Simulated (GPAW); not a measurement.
# Optical response of AlAs

Wanted: where AlAs starts to absorb, how strongly, and its refractive index.

Method: DFT, LDA, plane-wave PAW (GPAW data sets), scalar-relativistic, RPA, optical limit, in GPAW 26.7.0.

Most raw output is cut from this account.

**1. Starting point**

It takes space group F-43m (No. 216, cubic). Conventional cell: a = 5.661 Å, b = 5.661 Å, c = 5.661 Å, α = 90.00°, β = 90.00°, γ = 90.00°. Nearest to As lie 4 Al at 2.45 Å. Nearest to Al lie 4 As at 2.45 Å. Farther neighbours are not listed.

**2. Ground state**

The self-consistent density comes first; it also tells whether there is a gap, which decides the occupations and the need for a Drude term.

This step: DFT, LDA, plane-wave PAW (GPAW data sets), scalar-relativistic, ground state (GPAW 26.7.0).

The input, gs.py:

```python
from ase import Atoms
from ase.dft.bandgap import bandgap
from gpaw import GPAW, PW, FermiDirac

atoms = Atoms(['As', 'Al'],
              cell=[[0.000000000000, 2.830400000000, 2.830400000000],
                    [2.830400000000, 0.000000000000, 2.830400000000],
                    [2.830400000000, 2.830400000000, 0.000000000000]],
              scaled_positions=[[0.750000000000, 0.750000000000, 0.750000000000],
                                [0.000000000000, 0.000000000000, 0.000000000000]],
              pbc=[True, True, True])
atoms.calc = GPAW(mode=PW(500), xc='LDA', kpts={'size': (7, 7, 7), 'gamma': True},
                  occupations=FermiDirac(0.05), maxiter=150, txt='gs.txt')
print('energy (eV)', atoms.get_potential_energy())
print('Fermi level (eV)', atoms.calc.get_fermi_level())
print('valence electrons', atoms.calc.get_number_of_electrons())
print('gap (eV)', bandgap(atoms.calc, output=None)[0])
print('direct gap (eV)', bandgap(atoms.calc, direct=True, output=None)[0])
atoms.calc.write('gs.gpw')
```

The run is started by

```
$ OMP_NUM_THREADS=1 python gs.py
```

Wall time 3.5 s (1 thread of Arm Neoverse V2, shared host); peak memory 0.13 GiB.

This step gave:

```
energy                 : -10.50 eV
Fermi energy           : 4.781 eV
gap on the k-mesh      : 1.453 eV
direct gap on the mesh : 1.869 eV
electrons              : 8
```

There is a gap, 1.45 eV on this mesh (points off the mesh can give less), so no carriers' term is needed.

**3. Bands for the response**

At the fixed density, many empty bands are solved on the mesh of the response, since the spectrum sums over them.

This step: DFT, LDA, plane-wave PAW (GPAW data sets), scalar-relativistic, bands at fixed density (GPAW 26.7.0).

The input, nscf.py:

```python
from ase.dft.bandgap import bandgap
from gpaw import GPAW, FermiDirac

calc = GPAW('gs.gpw').fixed_density(kpts={'size': (12, 12, 12), 'gamma': True}, nbands=34, convergence={'bands': 28},
                                    occupations=FermiDirac(0.001), txt='nscf.txt')
print('gap (eV)', bandgap(calc, output=None)[0])
print('direct gap (eV)', bandgap(calc, direct=True, output=None)[0])
print('top band over the Fermi level (eV)', min(calc.get_eigenvalues(kpt=k)[27] for k in range(len(calc.get_ibz_k_points()))) - calc.get_fermi_level())
calc.write('full.gpw', mode='all')
```

The run is started by

```
$ OMP_NUM_THREADS=1 python nscf.py
```

Wall time 49 s (1 thread); peak memory 0.2 GiB.

Numbers from this step:

- gap on the k-mesh: 1.341 eV

**4. Dielectric function, RPA**

Transitions between filled and empty bands, summed over the zone, give the optical response, so mesh, band count and broadening shape it.

The induced potential is part of this response.

This step: DFT, LDA, plane-wave PAW (GPAW data sets), scalar-relativistic, RPA, optical limit (GPAW 26.7.0).

The input, df.py:

```python
from gpaw.response.df import DielectricFunction

df = DielectricFunction('full.gpw', frequencies={'type': 'nonlinear', 'domega0': 0.03, 'omega2': 8},
                        ecut=80,
                        eta=0.1,
                        nbands=28,
                        txt='df.txt')
for direction in ['x']:
    df.get_dielectric_function(xc='RPA', direction=direction, filename=f'df_{direction}.csv')
```

The run is started by

```
$ OMP_NUM_THREADS=1 python df.py
```

It took 5.9 s on 1 thread; peak memory 0.28 GiB.

Read-outs, printed or worked out from the files:

* electronic dielectric constant ε∞, mean over x, y and z (by symmetry where fewer were run): 8.958
* main peak of Im epsilon, first axis: 4.164 eV
* centre of weight of the strongest loss peak in the window: 15.65 eV

The Im ε, E ∥ x has structure finer than the step of the table below, so its rows give means over 1 eV, whole bins alone (the curve runs from 0 to 19.9 eV). Peaks (eV: height): 2.9: 9.14, 4.2: 29.7, 4.8: 17.5.

Values under the direct gap are tails of Lorentzian lines. The Im ε, E ∥ x by photon energy; means over each step:

```tsv
photon energy (eV)	Im ε, E ∥ x
1	0.125
2	0.940
3	6.60
4	17.2
5	13.0
6	6.91
7	4.45
8	2.74
9	2.02
10	1.42
11	0.926
12	0.585
13	0.426
14	0.348
15	0.305
16	0.301
17	0.226
18	0.220
19	0.196
```

Re ε, E ∥ x against photon energy:

```tsv
photon energy (eV)	Re ε, E ∥ x
0	8.96
1	9.47
2	11.2
3	12.3
4	16.7
5	-3.79
6	-3.30
7	-3.33
8	-2.45
9	-1.99
10	-1.60
11	-1.22
12	-0.839
13	-0.432
14	-0.184
15	0.0104
16	0.0759
17	0.196
18	0.329
19	0.338
```

Refractive index n and extinction k against photon energy:

```tsv
photon energy (eV)	n	k
0.0	2.99	0
0.5	3.01	0.00817
1.0	3.08	0.0186
1.5	3.21	0.0395
2.0	3.35	0.110
2.5	3.74	0.406
3.0	3.69	1.14
3.5	3.96	1.24
4.0	4.59	2.09
4.5	2.66	2.49
5.0	2.16	2.91
5.5	1.75	2.73
6.0	1.29	2.23
6.5	1.37	2.21
7.0	0.976	2.07
7.5	0.972	1.93
8.0	0.658	1.70
8.5	0.812	1.68
9.0	0.545	1.51
9.5	0.608	1.49
10.0	0.447	1.34
10.5	0.491	1.28
11.0	0.351	1.16
11.5	0.351	1.08
12.0	0.276	0.957
12.5	0.328	0.837
13.0	0.271	0.711
13.5	0.283	0.643
14.0	0.339	0.547
14.5	0.301	0.459
15.0	0.403	0.390
15.5	0.454	0.373
16.0	0.443	0.347
16.5	0.424	0.267
17.0	0.502	0.237
17.5	0.543	0.209
18.0	0.596	0.164
18.5	0.589	0.198
19.0	0.605	0.165
19.5	0.620	0.125
```

The reflectivity at normal incidence, E ∥ x has structure finer than the step of the table below, so its rows give means over 1 eV, whole bins alone (the curve runs from 0 to 19.9 eV). Peaks (eV: height): 4.2: 60.0, 4.9: 55.6, 6.8: 55.0, 7.9: 55.6, 10.0: 55.3, 11.0: 55.7, 12.0: 56.6.

The reflectivity at normal incidence, E ∥ x by photon energy; means over each step:

```tsv
photon energy (eV)	reflectivity at normal incidence, E ∥ x (%)
1	26.1
2	30.2
3	37.3
4	48.5
5	51.5
6	50.3
7	52.1
8	50.1
9	48.8
10	49.9
11	52.1
12	52.7
13	47.6
14	38.3
15	25.0
16	19.7
17	13.2
18	8.49
19	7.21
```

The loss function −Im 1/ε at q → 0, E ∥ x has structure finer than the step of the table below, so its rows give means over 0.5 eV, whole bins alone (the curve runs from 0 to 19.9 eV). Peaks (eV: height): 14.68: 3.63, 16.44: 3.61.

Values under the direct gap are tails of Lorentzian lines. Table of loss function −Im 1/ε at q → 0, E ∥ x by energy loss; means over each step:

```tsv
energy loss (eV)	loss function −Im 1/ε at q → 0, E ∥ x
0.5	6.0e-4
1.0	0.00129
1.5	0.00265
2.0	0.00617
2.5	0.0111
3.0	0.0264
3.5	0.0325
4.0	0.0324
4.5	0.0648
5.0	0.0696
5.5	0.0889
6.0	0.125
6.5	0.121
7.0	0.141
7.5	0.167
8.0	0.205
8.5	0.236
9.0	0.260
9.5	0.295
10.0	0.314
10.5	0.357
11.0	0.404
11.5	0.486
12.0	0.576
12.5	0.810
13.0	1.13
13.5	1.57
14.0	2.11
14.5	3.00
15.0	3.21
15.5	2.93
16.0	3.07
16.5	3.28
17.0	2.42
17.5	2.03
18.0	1.45
18.5	1.53
19.0	1.30
19.5	1.00
```

From ε follow the optical constants at some laser and lamp lines:

```tsv
wavelength (nm)	n	k	R (%)	1/α
1550	3.05	0.014	25.6	8.9 µm
800	3.23	0.044	27.8	1.4 µm
633	3.32	0.128	28.9	394 nm
532	3.67	0.169	32.8	251 nm
450	4.09	0.475	37.4	75 nm
405	3.57	0.906	34.2	36 nm
193	1.30	2.254	49.9	6.8 nm
```

Below the direct gap, k and the depth come from the tails of the Lorentzian lines, not from transitions.

Rows near the edge hang on the gap, which this functional as a rule makes too small, and phonon-assisted absorption is left out.

**5. What came out**

```yaml
electronic_dielectric_constant_eps_infinity_mean_over_x_y_and_z_by_symmetry_where_fewer_were_run_rpa: 8.96
main_peak_of_im_epsilon_first_axis: 4.16 eV
centre_of_weight_of_the_strongest_loss_peak_in_the_window_first_axis: 15.6 eV
```

At this level (LDA, RPA) AlAs has ε∞ = 8.96 and n = 3.05 at 1550 nm, and Im ε peaks at 4.2 eV. On the mesh the gap is 1.34 eV and the least direct gap 1.87 eV, so on this mesh the band edges lie at different points. Local fields change the static value along x from 10.27 to 8.96 (-13 %). Distinct maxima of Im ε, read by a parabola through the highest points, lie at 2.95 eV (9.2), 4.16 eV (30), 4.79 eV (18) and 6.25 eV (7.3). Excitons and phonon-assisted transitions are missing; LDA gaps are as a rule too small, which pulls the onset down and ε∞ up. The sum runs over mesh points, so small or evenly spaced maxima can still be ripples of the mesh.

[Machine, clock and banner lines and Python warnings are left out of the logs.]

[Logs are printed without paths, hosts, clocks, repeated set-up lines and the standing remarks that a program may print on its own settings, such as how far it seeks lower states.]

[Hosts, paths, dates, database ids (printed as entryN), source tags and the programs' standing remarks are cut or masked in the printed files.]
